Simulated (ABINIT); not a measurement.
# Beyond one shot: InP (F-43m), part 2 of 3

How far does self-consistency move the gap of InP (F-43m)?

ABINIT 10.8.3; PBE and many-body steps on it, plane waves. Known limits of the many-body steps: not at the basis limit; mesh may overstate the screening; no spin-orbit coupling; coarse k mesh.

So far. Step 4 (G0W0): The gap on the mesh goes from 0.71 eV to 1.37 eV, a correction of +0.66 eV. Step 5 (QSGW, cycle 1): Against G0W0 in ABINIT (4×4×4 mesh, 94 bands, screening to 136.1 eV, Godby-Needs plasmon pole), the gap moves by +0.147 eV.

The database entry behind the starting cell differs from later determinations by our own check (0.1 to 0.3 % short, probably kX units), so it need not match the best structure at ambient conditions.

### 6. Screening, 4×4×4 mesh, 94 bands, screening to 136.1 eV

This step: RPA screening on PBE, plane waves, norm-conserving pseudopotentials.

Input file run.abi:

```
acell 3*1.0 Angstrom
rprim 
  0.000000000000 2.930500000000 2.930500000000
  2.930500000000 -0.000000000000 2.930500000000
  2.930500000000 2.930500000000 0.000000000000
ntypat 2
znucl 49 15
natom 2
typat 1 2
xred 
  0.000000000000 0.000000000000 0.000000000000
  0.250000000000 0.250000000000 0.250000000000
pp_dirpath "pseudos"
pseudos "In.upf, P.upf"
ecut 33
ngkpt 4 4 4
nshiftk 1
shiftk 0 0 0
kptopt 1
chksymbreak 0
istwfk *1
occopt 1
irdwfk 1
optdriver 3
nband 94
ecuteps 5
inclvkb 2
awtr 1
symchi 1
gwcalctyp 28
mbpt_sciss 0.806 eV
nqptdm 1
qptdm 
  0 0 0
indata_prefix "in"
outdata_prefix "out"
tmpdata_prefix "tmp"
```

On the command line:

```bash
OMP_NUM_THREADS=1 mpirun -n 8 abinit run.abi > log
```

The program printed:

```text
.Version 10.8.3 of ABINIT. v10.8.2 released Aug 2026.

 Symmetries : space group F-4 3 m (#216); Bravais cF (face-center cubic)
[... echo of the input left out ...]
== DATASET  1 ==================================================================
-   mpi_nproc: 8, omp_nthreads: 1 (-1 if OMP is not activated)

--- !DatasetInfo
iteration_state: {dtset: 1, }
dimensions: {natom: 2, nkpt: 8, mband: 94, nsppol: 1, nspinor: 1, nspden: 1, mpw: 3119, }
cutoff_energies: {ecut:  33.0, pawecutdg:  -1.0, }
electrons: {nelect:   2.60000000E+01, charge:   0.00000000E+00, occopt:   1.00000000E+00, tsmear:   1.00000000E-02, }

 SCREENING: Calculation of the susceptibility and dielectric matrices

 Based on a program developped by R.W. Godby, V. Olevano, G. Onida, and L. Reining.
 Incorporated in ABINIT by V. Olevano, G.-M. Rignanese, and M. Torrent.
.Using double precision arithmetic ; gwpc =  8

[... cell and pseudopotentials left out ...]
--------------------------------------------------------------------------------

 ==== K-mesh for the wavefunctions ====
 Number of points in the irreducible wedge :     8
[... list of points left out ...]
 Together with 24 symmetry operations and time-reversal symmetry
 yields    64 points in the full Brillouin Zone.

 ==== Q-mesh for the screening function ====
 Number of points in the irreducible wedge :     8
[... list of points left out ...]
 Together with 24 symmetry operations and time-reversal symmetry
 yields    64 points in the full Brillouin Zone.

 setmesh: FFT mesh size selected  =    27x   27x   27
          total number of points  =        19683

 vcoul_init : cutoff-mode = AUXILIARY_FUNCTION
 q-points for optical limit:   1
     1)      0.000010    0.000020    0.000030

 Dielectric matrix will be calculated only for some
 selected q points provided by the user through the input variables
 nqptdm and qptdm

- screening: taking advantage of time-reversal symmetry
- Maximum band index for partially occupied states nbvw = 13
- Remaining bands to be divided among processors   nbcw = 81
- Number of bands treated by each node ~10

 rdqps: reading QP wavefunctions of the previous step
        looking for file in_QPS
 file not found, 1st iteration initialized with KS eigenelements

 screening : performing a first self-consistency
 update of the energies in W by a scissor operator
 applying a scissor operator of [eV] :   0.806

 Number of electrons calculated from density =   26.0000; Expected =   26.0000
 average of density, n =  0.076546
 r_s =    1.4610
 omega_plasma =   26.6880 [eV]

 calculating chi0 at frequencies [eV] :
  1    0.000000E+00    0.000000E+00
  2    0.000000E+00    2.668802E+01

--------------------------------------------------------------------------------
  q-point number  1        q = ( 0.000000, 0.000000, 0.000000) [r.l.u.]
--------------------------------------------------------------------------------
[... chi0 elements left out ...]
 For q-point:  0.000010 0.000020 0.000030
  dielectric constant =  26.2412
  dielectric constant without local fields =  27.4975

  Average fulfillment of the sum rule on Im[epsilon] for q-point    1 :     58.64  [%]
[... wings left out ...]
== END DATASET(S) ==============================================================
================================================================================

 -outvars: echo values of variables after computation  --------
           etotal      0.0000000000E+00
            nband          94
             nkpt           8
          spgroup         216
 [... the other variables as echoed above ...]

 Calculation completed.
```

Run time: 2.8 s. Hardware: 8 MPI ranks of AMD EPYC 9R45, shared host; peak memory 0.16 GiB; 20 s of CPU time.

This step gave:

```
ε∞ with local fields, on this mesh, along the program's q direction : 26.24
the same without local fields                                       : 27.50
plasma frequency                                                    : 26.69 eV
plane waves in the screening matrix                                 : 169
```

This screening uses the functional's bands under a rigid shift, the mean opening of the cycle before.

### 7. Screening, 4×4×4 mesh, 94 bands, screening to 136.1 eV

This step: RPA screening on PBE from quasiparticle energies and orbitals, plane waves, norm-conserving pseudopotentials.

Edit run.abi of step 6 so:

```diff
@@ -29,7 +29,13 @@
 symchi 1
+irdqps 1
 gwcalctyp 28
-mbpt_sciss 0.806 eV
-nqptdm 1
+nqptdm 7
 qptdm 
-  0 0 0
+  0.2500000000 0.0000000000 0.0000000000
+  0.5000000000 0.0000000000 0.0000000000
+  0.2500000000 0.2500000000 0.0000000000
+  0.5000000000 0.2500000000 0.0000000000
+  -0.2500000000 0.2500000000 0.0000000000
+  0.5000000000 0.5000000000 0.0000000000
+  -0.2500000000 0.5000000000 0.2500000000
 indata_prefix "in"
```

Input file mrgscr.stdin:

```
2
merged
q0_SCR
out_SCR
1
```

On the command line:

```bash
OMP_NUM_THREADS=1 mpirun -n 8 abinit run.abi > log; mrgscr < mrgscr.stdin
```

The program printed:

```text
.Version 10.8.3 of ABINIT. v10.8.2 released Aug 2026.

 Symmetries : space group F-4 3 m (#216); Bravais cF (face-center cubic)
[... echo of the input left out ...]
== DATASET  1 ==================================================================
-   mpi_nproc: 8, omp_nthreads: 1 (-1 if OMP is not activated)

--- !DatasetInfo
iteration_state: {dtset: 1, }
dimensions: {natom: 2, nkpt: 8, mband: 94, nsppol: 1, nspinor: 1, nspden: 1, mpw: 3119, }
cutoff_energies: {ecut:  33.0, pawecutdg:  -1.0, }
[...]
q-point number  1        q = ( 0.250000, 0.000000, 0.000000) [r.l.u.]
--------------------------------------------------------------------------------
[... chi0 elements left out ...]
  Average fulfillment of the sum rule on Im[epsilon] for q-point    2 :     72.51  [%]

--------------------------------------------------------------------------------
  q-point number  2        q = ( 0.500000, 0.000000, 0.000000) [r.l.u.]
--------------------------------------------------------------------------------
[... chi0 elements left out ...]
  Average fulfillment of the sum rule on Im[epsilon] for q-point    3 :     66.19  [%]

 [... 5 further q-points ...]
```

Wall time 6.4 s (8 MPI ranks); peak memory 1.1 GiB.

This step gave:

```
plasma frequency                    : 26.69 eV
plane waves in the screening matrix : 169
```

This screening reads the quasiparticle levels of the cycle before.

### 8. QSGW, cycle 2

The corrected levels of the last cycle go back in.

This step: QSGW on PBE, plane waves, norm-conserving pseudopotentials.

Edit run.abi of step 7 so:

```diff
@@ -23,12 +23,10 @@
 irdwfk 1
-optdriver 3
+optdriver 4
 nband 94
-ecuteps 5
-inclvkb 2
-awtr 1
-symchi 1
-irdqps 1
 gwcalctyp 28
-nqptdm 7
-qptdm 
+ecutsigx 33
+symsigma 0
+nkptgw 8
+kptgw 
+  0.0000000000 0.0000000000 0.0000000000
   0.2500000000 0.0000000000 0.0000000000
@@ -40,2 +38,16 @@
   -0.2500000000 0.5000000000 0.2500000000
+bdgw 
+  11 23
+  11 23
+  11 23
+  11 23
+  11 23
+  11 23
+  11 23
+  11 23
+ecuteps 5
+irdscr 1
+ppmodel 1
+irdqps 1
+rhoqpmix 0.3
 indata_prefix "in"
```

On the command line:

```bash
OMP_NUM_THREADS=1 mpirun -n 8 abinit run.abi > log
```

The program printed:

```text
.Version 10.8.3 of ABINIT. v10.8.2 released Aug 2026.

 Symmetries : space group F-4 3 m (#216); Bravais cF (face-center cubic)
[... echo of the input left out ...]
== DATASET  1 ==================================================================
-   mpi_nproc: 8, omp_nthreads: 1 (-1 if OMP is not activated)

--- !DatasetInfo
iteration_state: {dtset: 1, }
dimensions: {natom: 2, nkpt: 8, mband: 94, nsppol: 1, nspinor: 1, nspden: 1, mpw: 3119, }
cutoff_energies: {ecut:  33.0, pawecutdg:  -1.0, }
[...]
.  kptgw no:  3; Maximum DeltaE = (  -0.059  -0.011) for band index: 11
[...]
.  kptgw no:  7; Maximum DeltaE = (  -0.017   0.000) for band index: 12
.  kptgw no:  8; Maximum DeltaE = (  -0.018  -0.000) for band index: 13

== END DATASET(S) ==============================================================
================================================================================

 -outvars: echo values of variables after computation  --------
           etotal      0.0000000000E+00
            nband          94
             nkpt           8
          spgroup         216
 [... the other variables as echoed above ...]

 Calculation completed.
```

Wall time 41 s (8 MPI ranks); peak memory 2.5 GiB.

Numbers from this step:

```
quasiparticle gap on the mesh                         : 1.590 eV
gap of the density functional on the mesh             : 0.7091 eV
k of the valence top                                  : 0, 0, 0
k of the conduction bottom                            : 0, 0, 0
least direct quasiparticle gap on the computed points : 1.590 eV
```

Against the cycle before, the gap moves by +0.075 eV.

### 9. Screening, 4×4×4 mesh, 94 bands, screening to 136.1 eV

This step: RPA screening on PBE, plane waves, norm-conserving pseudopotentials.

Input file run.abi:

```
acell 3*1.0 Angstrom
rprim 
  0.000000000000 2.930500000000 2.930500000000
  2.930500000000 -0.000000000000 2.930500000000
  2.930500000000 2.930500000000 0.000000000000
ntypat 2
znucl 49 15
natom 2
typat 1 2
xred 
  0.000000000000 0.000000000000 0.000000000000
  0.250000000000 0.250000000000 0.250000000000
pp_dirpath "pseudos"
pseudos "In.upf, P.upf"
ecut 33
ngkpt 4 4 4
nshiftk 1
shiftk 0 0 0
kptopt 1
chksymbreak 0
istwfk *1
occopt 1
irdwfk 1
optdriver 3
nband 94
ecuteps 5
inclvkb 2
awtr 1
symchi 1
gwcalctyp 28
mbpt_sciss 0.880 eV
nqptdm 1
qptdm 
  0 0 0
indata_prefix "in"
outdata_prefix "out"
tmpdata_prefix "tmp"
```

The program printed:

```text
.Version 10.8.3 of ABINIT. v10.8.2 released Aug 2026.

 Symmetries : space group F-4 3 m (#216); Bravais cF (face-center cubic)
[... echo of the input left out ...]
== DATASET  1 ==================================================================
-   mpi_nproc: 8, omp_nthreads: 1 (-1 if OMP is not activated)

--- !DatasetInfo
iteration_state: {dtset: 1, }
dimensions: {natom: 2, nkpt: 8, mband: 94, nsppol: 1, nspinor: 1, nspden: 1, mpw: 3119, }
cutoff_energies: {ecut:  33.0, pawecutdg:  -1.0, }
[...]
[... chi0 elements left out ...]
 For q-point:  0.000010 0.000020 0.000030
  dielectric constant =  25.4040
  dielectric constant without local fields =  26.6133

  Average fulfillment of the sum rule on Im[epsilon] for q-point    1 :     58.76  [%]
[... wings left out ...]
== END DATASET(S) ==============================================================
================================================================================

 -outvars: echo values of variables after computation  --------
           etotal      0.0000000000E+00
            nband          94
             nkpt           8
          spgroup         216
 [... the other variables as echoed above ...]

 Calculation completed.
```

It took 2.7 s on 8 MPI ranks; peak memory 0.16 GiB.

Numbers from this step:

| Property | Result |
| --- | --- |
| ε∞ with local fields, on this mesh, along the program's q direction | 25.40 |
| the same without local fields | 26.61 |
| plasma frequency | 26.69 eV |
| plane waves in the screening matrix | 169 |

This screening uses the functional's bands under a rigid shift, the mean opening of the cycle before.

### 10. Screening, 4×4×4 mesh, 94 bands, screening to 136.1 eV

This step: RPA screening on PBE from quasiparticle energies and orbitals, plane waves, norm-conserving pseudopotentials.

Edit run.abi of step 9 so:

```diff
@@ -29,7 +29,13 @@
 symchi 1
+irdqps 1
 gwcalctyp 28
-mbpt_sciss 0.880 eV
-nqptdm 1
+nqptdm 7
 qptdm 
-  0 0 0
+  0.2500000000 0.0000000000 0.0000000000
+  0.5000000000 0.0000000000 0.0000000000
+  0.2500000000 0.2500000000 0.0000000000
+  0.5000000000 0.2500000000 0.0000000000
+  -0.2500000000 0.2500000000 0.0000000000
+  0.5000000000 0.5000000000 0.0000000000
+  -0.2500000000 0.5000000000 0.2500000000
 indata_prefix "in"
```

mrgscr.stdin is that of step 7.

On the command line:

```bash
OMP_NUM_THREADS=1 mpirun -n 8 abinit run.abi > log; mrgscr < mrgscr.stdin
```

The program printed:

```text
.Version 10.8.3 of ABINIT. v10.8.2 released Aug 2026.

 Symmetries : space group F-4 3 m (#216); Bravais cF (face-center cubic)
[... echo of the input left out ...]
== DATASET  1 ==================================================================
-   mpi_nproc: 8, omp_nthreads: 1 (-1 if OMP is not activated)

--- !DatasetInfo
iteration_state: {dtset: 1, }
dimensions: {natom: 2, nkpt: 8, mband: 94, nsppol: 1, nspinor: 1, nspden: 1, mpw: 3119, }
cutoff_energies: {ecut:  33.0, pawecutdg:  -1.0, }
[...]
q-point number  1        q = ( 0.250000, 0.000000, 0.000000) [r.l.u.]
--------------------------------------------------------------------------------
[... chi0 elements left out ...]
  Average fulfillment of the sum rule on Im[epsilon] for q-point    2 :     72.75  [%]

--------------------------------------------------------------------------------
  q-point number  2        q = ( 0.500000, 0.000000, 0.000000) [r.l.u.]
--------------------------------------------------------------------------------
[... chi0 elements left out ...]
  Average fulfillment of the sum rule on Im[epsilon] for q-point    3 :     66.38  [%]

 [... 5 further q-points ...]
```

Run time: 6.4 s. Hardware: 8 MPI ranks; peak memory 1.1 GiB; 50 s of CPU time.

This step gave:

| Quantity | Value |
| --- | --- |
| plasma frequency | 26.69 eV |
| plane waves in the screening matrix | 169 |

This screening reads the quasiparticle levels of the cycle before.

### 11. QSGW, cycle 3

This step: QSGW on PBE, plane waves, norm-conserving pseudopotentials.

Edit run.abi of step 10 so:

```diff
@@ -23,12 +23,10 @@
 irdwfk 1
-optdriver 3
+optdriver 4
 nband 94
-ecuteps 5
-inclvkb 2
-awtr 1
-symchi 1
-irdqps 1
 gwcalctyp 28
-nqptdm 7
-qptdm 
+ecutsigx 33
+symsigma 0
+nkptgw 8
+kptgw 
+  0.0000000000 0.0000000000 0.0000000000
   0.2500000000 0.0000000000 0.0000000000
@@ -40,2 +38,16 @@
   -0.2500000000 0.5000000000 0.2500000000
+bdgw 
+  11 23
+  11 23
+  11 23
+  11 23
+  11 23
+  11 23
+  11 23
+  11 23
+ecuteps 5
+irdscr 1
+ppmodel 1
+irdqps 1
+rhoqpmix 0.3
 indata_prefix "in"
```

On the command line:

```bash
OMP_NUM_THREADS=1 mpirun -n 8 abinit run.abi > log
```

The program printed:

```text
.Version 10.8.3 of ABINIT. v10.8.2 released Aug 2026.

 Symmetries : space group F-4 3 m (#216); Bravais cF (face-center cubic)
[... echo of the input left out ...]
== DATASET  1 ==================================================================
-   mpi_nproc: 8, omp_nthreads: 1 (-1 if OMP is not activated)

--- !DatasetInfo
iteration_state: {dtset: 1, }
dimensions: {natom: 2, nkpt: 8, mband: 94, nsppol: 1, nspinor: 1, nspden: 1, mpw: 3119, }
cutoff_energies: {ecut:  33.0, pawecutdg:  -1.0, }
[...]
.  kptgw no:  3; Maximum DeltaE = (  -0.012  -0.003) for band index: 11
[...]
.  kptgw no:  7; Maximum DeltaE = (  -0.022   0.013) for band index:  9
.  kptgw no:  8; Maximum DeltaE = (   0.004  -0.001) for band index: 13

== END DATASET(S) ==============================================================
================================================================================

 -outvars: echo values of variables after computation  --------
           etotal      0.0000000000E+00
            nband          94
             nkpt           8
          spgroup         216
 [... the other variables as echoed above ...]

 Calculation completed.
```

The job ended after 41 s (8 MPI ranks; peak memory 2.5 GiB; 5.5 min of CPU time).

Numbers from this step:

```
quasiparticle gap on the mesh                         : 1.591 eV
gap of the density functional on the mesh             : 0.7091 eV
k of the valence top                                  : 0, 0, 0
k of the conduction bottom                            : 0, 0, 0
least direct quasiparticle gap on the computed points : 1.591 eV
```

Against the cycle before, the gap moves by +0.001 eV.

### 12. Screening, 4×4×4 mesh, 94 bands, screening to 136.1 eV

This step: RPA screening on PBE, plane waves, norm-conserving pseudopotentials.

Input file run.abi:

```
acell 3*1.0 Angstrom
rprim 
  0.000000000000 2.930500000000 2.930500000000
  2.930500000000 -0.000000000000 2.930500000000
  2.930500000000 2.930500000000 0.000000000000
ntypat 2
znucl 49 15
natom 2
typat 1 2
xred 
  0.000000000000 0.000000000000 0.000000000000
  0.250000000000 0.250000000000 0.250000000000
pp_dirpath "pseudos"
pseudos "In.upf, P.upf"
ecut 33
ngkpt 4 4 4
nshiftk 1
shiftk 0 0 0
kptopt 1
chksymbreak 0
istwfk *1
occopt 1
irdwfk 1
optdriver 3
nband 94
ecuteps 5
inclvkb 2
awtr 1
symchi 1
gwcalctyp 28
mbpt_sciss 0.887 eV
nqptdm 1
qptdm 
  0 0 0
indata_prefix "in"
outdata_prefix "out"
tmpdata_prefix "tmp"
```

The program printed:

```text
.Version 10.8.3 of ABINIT. v10.8.2 released Aug 2026.

 Symmetries : space group F-4 3 m (#216); Bravais cF (face-center cubic)
[... echo of the input left out ...]
== DATASET  1 ==================================================================
-   mpi_nproc: 8, omp_nthreads: 1 (-1 if OMP is not activated)

--- !DatasetInfo
iteration_state: {dtset: 1, }
dimensions: {natom: 2, nkpt: 8, mband: 94, nsppol: 1, nspinor: 1, nspden: 1, mpw: 3119, }
cutoff_energies: {ecut:  33.0, pawecutdg:  -1.0, }
[...]
[... chi0 elements left out ...]
 For q-point:  0.000010 0.000020 0.000030
  dielectric constant =  25.3282
  dielectric constant without local fields =  26.5333

  Average fulfillment of the sum rule on Im[epsilon] for q-point    1 :     58.77  [%]
[... wings left out ...]
== END DATASET(S) ==============================================================
================================================================================

 -outvars: echo values of variables after computation  --------
           etotal      0.0000000000E+00
            nband          94
             nkpt           8
          spgroup         216
 [... the other variables as echoed above ...]

 Calculation completed.
```

Wall time 2.7 s (8 MPI ranks); peak memory 0.16 GiB.

This step gave:

```yaml
eps_infinity_with_local_fields_on_this_mesh_along_the_program_s_q_direction: 25.33
the_same_without_local_fields: 26.53
plasma_frequency: 26.69 eV
plane_waves_in_the_screening_matrix: 169
```

This screening uses the functional's bands under a rigid shift, the mean opening of the cycle before.

### 13. Screening, 4×4×4 mesh, 94 bands, screening to 136.1 eV

This step: RPA screening on PBE from quasiparticle energies and orbitals, plane waves, norm-conserving pseudopotentials.

Edit run.abi of step 12 so:

```diff
@@ -29,7 +29,13 @@
 symchi 1
+irdqps 1
 gwcalctyp 28
-mbpt_sciss 0.887 eV
-nqptdm 1
+nqptdm 7
 qptdm 
-  0 0 0
+  0.2500000000 0.0000000000 0.0000000000
+  0.5000000000 0.0000000000 0.0000000000
+  0.2500000000 0.2500000000 0.0000000000
+  0.5000000000 0.2500000000 0.0000000000
+  -0.2500000000 0.2500000000 0.0000000000
+  0.5000000000 0.5000000000 0.0000000000
+  -0.2500000000 0.5000000000 0.2500000000
 indata_prefix "in"
```

mrgscr.stdin is that of step 10.

On the command line:

```bash
OMP_NUM_THREADS=1 mpirun -n 8 abinit run.abi > log; mrgscr < mrgscr.stdin
```

The program printed:

```text
.Version 10.8.3 of ABINIT. v10.8.2 released Aug 2026.

 Symmetries : space group F-4 3 m (#216); Bravais cF (face-center cubic)
[... echo of the input left out ...]
== DATASET  1 ==================================================================
-   mpi_nproc: 8, omp_nthreads: 1 (-1 if OMP is not activated)

--- !DatasetInfo
iteration_state: {dtset: 1, }
dimensions: {natom: 2, nkpt: 8, mband: 94, nsppol: 1, nspinor: 1, nspden: 1, mpw: 3119, }
cutoff_energies: {ecut:  33.0, pawecutdg:  -1.0, }
[...]
q-point number  1        q = ( 0.250000, 0.000000, 0.000000) [r.l.u.]
--------------------------------------------------------------------------------
[... chi0 elements left out ...]
  Average fulfillment of the sum rule on Im[epsilon] for q-point    2 :     72.79  [%]

--------------------------------------------------------------------------------
  q-point number  2        q = ( 0.500000, 0.000000, 0.000000) [r.l.u.]
--------------------------------------------------------------------------------
[... chi0 elements left out ...]
  Average fulfillment of the sum rule on Im[epsilon] for q-point    3 :     66.39  [%]

 [... 5 further q-points ...]
```

The job ended after 6.4 s (8 MPI ranks; peak memory 1.1 GiB; 50 s of CPU time).

Numbers from this step:

| Item | Value |
| --- | --- |
| plasma frequency | 26.69 eV |
| plane waves in the screening matrix | 169 |

This screening reads the quasiparticle levels of the cycle before.

[end of part 2 of 3]

[Paths, hosts, dates, memory and timing lines, banners, echoed tables and standing remarks are left out of the program output.]

[Logs are printed without paths, hosts, clocks, repeated set-up lines and the standing remarks that a program may print on its own settings, such as how far it seeks lower states.]

[Runs of the session that timed out or met a known fault of the program may be left out.]

[Hosts, paths, dates, database ids (printed as entryN), source tags and the programs' standing remarks are cut or masked in the printed files.]

[G0W0 gaps are taken among the corrected bands and points alone; a level outside them can change the order at an edge.]

[Where the unnamed code stands beside ABINIT at settings called matched, ABINIT's density can come from a denser mesh and the files from another edition; pairs whose starting gaps differed by over 0.03 eV were left out, so agreement reads better than it is.]
